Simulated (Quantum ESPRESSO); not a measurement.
# O K edge and coordination

How does the coordination of the absorber show at the O K edge?

Each spectrum comes from a core-hole supercell calculation (Quantum ESPRESSO XSpectra, LDA, full core hole (charged cell), supercells with 6.7 to 6.9 Å between holes, Lorentzian half width 0.4 eV up to 4 eV, rising linearly to 1.75 eV at 25 eV (folded afterwards from narrower runs), without spin-orbit coupling). Logs are left out.

### 1. The absorbers

| crystal | absorber's surroundings | own zero (eV) | rising edge (eV) | first and strongest maxima up to 24 eV above its own zero, eV (height) |
| --- | --- | --- | --- | --- |
| Nd2SeO2 (P-3m1) | 1 Nd at 2.31 Å and 3 Nd at 2.38 Å (distorted tetrahedral, site symmetry 3m) | 525.5 | 525.7 | 0.8 eV (1.37), 4.2 eV (1.91) and 11.3 eV (0.99) |
| Nd2O3 (P-3m1) | 6 Nd at 2.68 Å (octahedral, site symmetry -3m) | 525.9 | 526.2 | 1.1 eV (2.45), 2.5 eV (1.73), 4.6 eV (1.71) and 5.4 eV (1.78) |

The rising edge is the photon energy at which the scaled intensity first reaches 0.6 (total-energy differences plus the lowest empty eigenvalue of the charged cell, less 8.8 eV, the free-atom term for the hole's spin); it carries a common error. In the free atom LDA prices this hole about 4 eV below PBE, which is itself good to a few eV.

### 2. The spectra

Energy from 525.5 eV, the lowest zero; each curve has a mean of 1 over its first 20 eV:

```csv
E (eV),Nd2SeO2,Nd2O3
-2.00,0.09,0.08
-1.25,0.13,0.12
-0.50,0.24,0.18
0.25,0.74,0.39
1.00,1.26,1.22
1.75,1.06,2.36
2.50,1.41,1.59
3.25,1.64,1.47
4.00,1.89,1.26
4.75,1.47,1.65
5.50,1.21,1.69
6.25,0.94,1.50
7.00,0.86,0.92
7.75,0.85,0.74
8.50,0.87,0.84
9.25,0.96,0.74
10.00,0.98,0.59
10.75,0.98,0.55
11.50,0.99,0.59
12.25,0.94,0.65
13.00,0.87,0.68
13.75,0.79,0.71
14.50,0.77,0.75
15.25,0.79,0.75
16.00,0.80,0.72
16.75,0.78,0.74
17.50,0.77,0.80
18.25,0.77,0.86
19.00,0.77,0.87
19.75,0.76,0.86
20.50,0.75,0.84
21.25,0.74,0.81
22.00,0.74,0.77
22.75,0.73,0.70
23.50,0.73,0.63
24.25,0.71,0.57
25.00,0.70,0.52
25.75,0.69,0.49
26.50,0.68,0.47
27.25,0.66,0.47
28.00,0.65,0.49
28.75,0.64,0.52
29.50,0.63,0.56
30.25,0.63,0.60
31.00,0.62,0.64
31.75,0.61,0.67
```

### 3. Reading

After the best relative shift (up to 4 eV allowed) the shapes differ by 30 % r.m.s. (of the curve's own r.m.s. level). Between 0 and 20 eV on the axis shown, they part most near 1.6 eV, where Nd2O3 (P-3m1) is higher by 1.5. The rising edges span 0.4 eV, lowest for Nd2SeO2 (P-3m1). A K edge sees empty p states on the absorber.

The run has no spin polarisation, although Nd can carry a moment. Lanthanide 4f electrons are frozen in the core. Lifetime broadening is put in by hand, and intensities beyond about 20 eV depend on it. Nd2O3 (P-3m1) has several inequivalent sites of the absorber; only the listed one is shown, while a measurement adds them all. The structures are entries of the Crystallography Open Database and the Materials Project (computed), used as given.

Wall times in the study that this comes from, which may hold more runs than are used here (LDA), on shared hosts:

| program | run | formula | atoms | k-mesh | cutoff | core hole | hardware | runs | wall time |
| --- | --- | --- | --- | --- | --- | --- | --- | --- | --- |
| Quantum ESPRESSO's pw.x | SCF | Nd2O3 | 5 | 8×8×5 | 50 Ry | – | 4 MPI ranks of AMD EPYC 9R14 (Zen 4) | 1 | 17 s |
| Quantum ESPRESSO's pw.x | SCF | Nd2O3 | 15 | 4×4×4 | 50 Ry | – | 4 MPI ranks of AMD EPYC 9R14 (Zen 4) | 1 | 99 s |
| Quantum ESPRESSO's ld1.x | pseudopotential | Nd2O3 | 15 | – | – | FCH | 1 thread of AMD EPYC 9R14 (Zen 4) | 1 | 0.96 s |
| Quantum ESPRESSO's pw.x | SCF | Nd2O3 | 15 | 4×4×4 | 50 Ry | FCH | 4 MPI ranks of AMD EPYC 9R14 (Zen 4) | 2 | 78 to 83 s each |
| Quantum ESPRESSO's xspectra.x | absorption spectrum | Nd2O3 | 15 | 4×4×4 | 50 Ry | FCH | 4 MPI ranks of AMD EPYC 9R14 (Zen 4) | 1 | 2.7 min |
| Quantum ESPRESSO's ld1.x | pseudopotential | Nd2O3 | 15 | – | – | HCH | 1 thread of AMD EPYC 9R14 (Zen 4) | 1 | 0.91 s |
| Quantum ESPRESSO's pw.x | SCF | Nd2SeO2 | 5 | 8×8×4 | 50 Ry | – | 4 MPI ranks of Arm Neoverse V1 | 1 | 27 s |
| Quantum ESPRESSO's pw.x | SCF | Nd2SeO2 | 15 | 3×3×3 | 50 Ry | – | 4 MPI ranks of Arm Neoverse V1 | 1 | 80 s |
| Quantum ESPRESSO's ld1.x | pseudopotential | Nd2SeO2 | 15 | – | – | FCH | 1 thread of Arm Neoverse V1 | 1 | 0.65 s |
| Quantum ESPRESSO's pw.x | SCF | Nd2SeO2 | 15 | 3×3×3 | 50 Ry | FCH | 4 MPI ranks of Arm Neoverse V1 | 1 | 74 s |
| Quantum ESPRESSO's xspectra.x | absorption spectrum | Nd2SeO2 | 15 | 4×4×3 | 50 Ry | FCH | 4 MPI ranks of Arm Neoverse V1 | 1 | 2.8 min |
| Quantum ESPRESSO's pw.x | SCF | Nd2SeO2 | 15 | 3×3×3 | 50 Ry | XCH | 4 MPI ranks of Arm Neoverse V1 | 1 | 85 s |

Each time is that of one step. Some steps read the files of earlier runs, which need not all be listed here.

[Logs are printed without paths, hosts, clocks, repeated set-up lines and the standing remarks that a program may print on its own settings, such as how far it seeks lower states.]

[Hosts, paths, dates, database ids (printed as entryN), source tags and the programs' standing remarks are cut or masked in the printed files.]

[This study's Quantum ESPRESSO runs used version 7.5.]
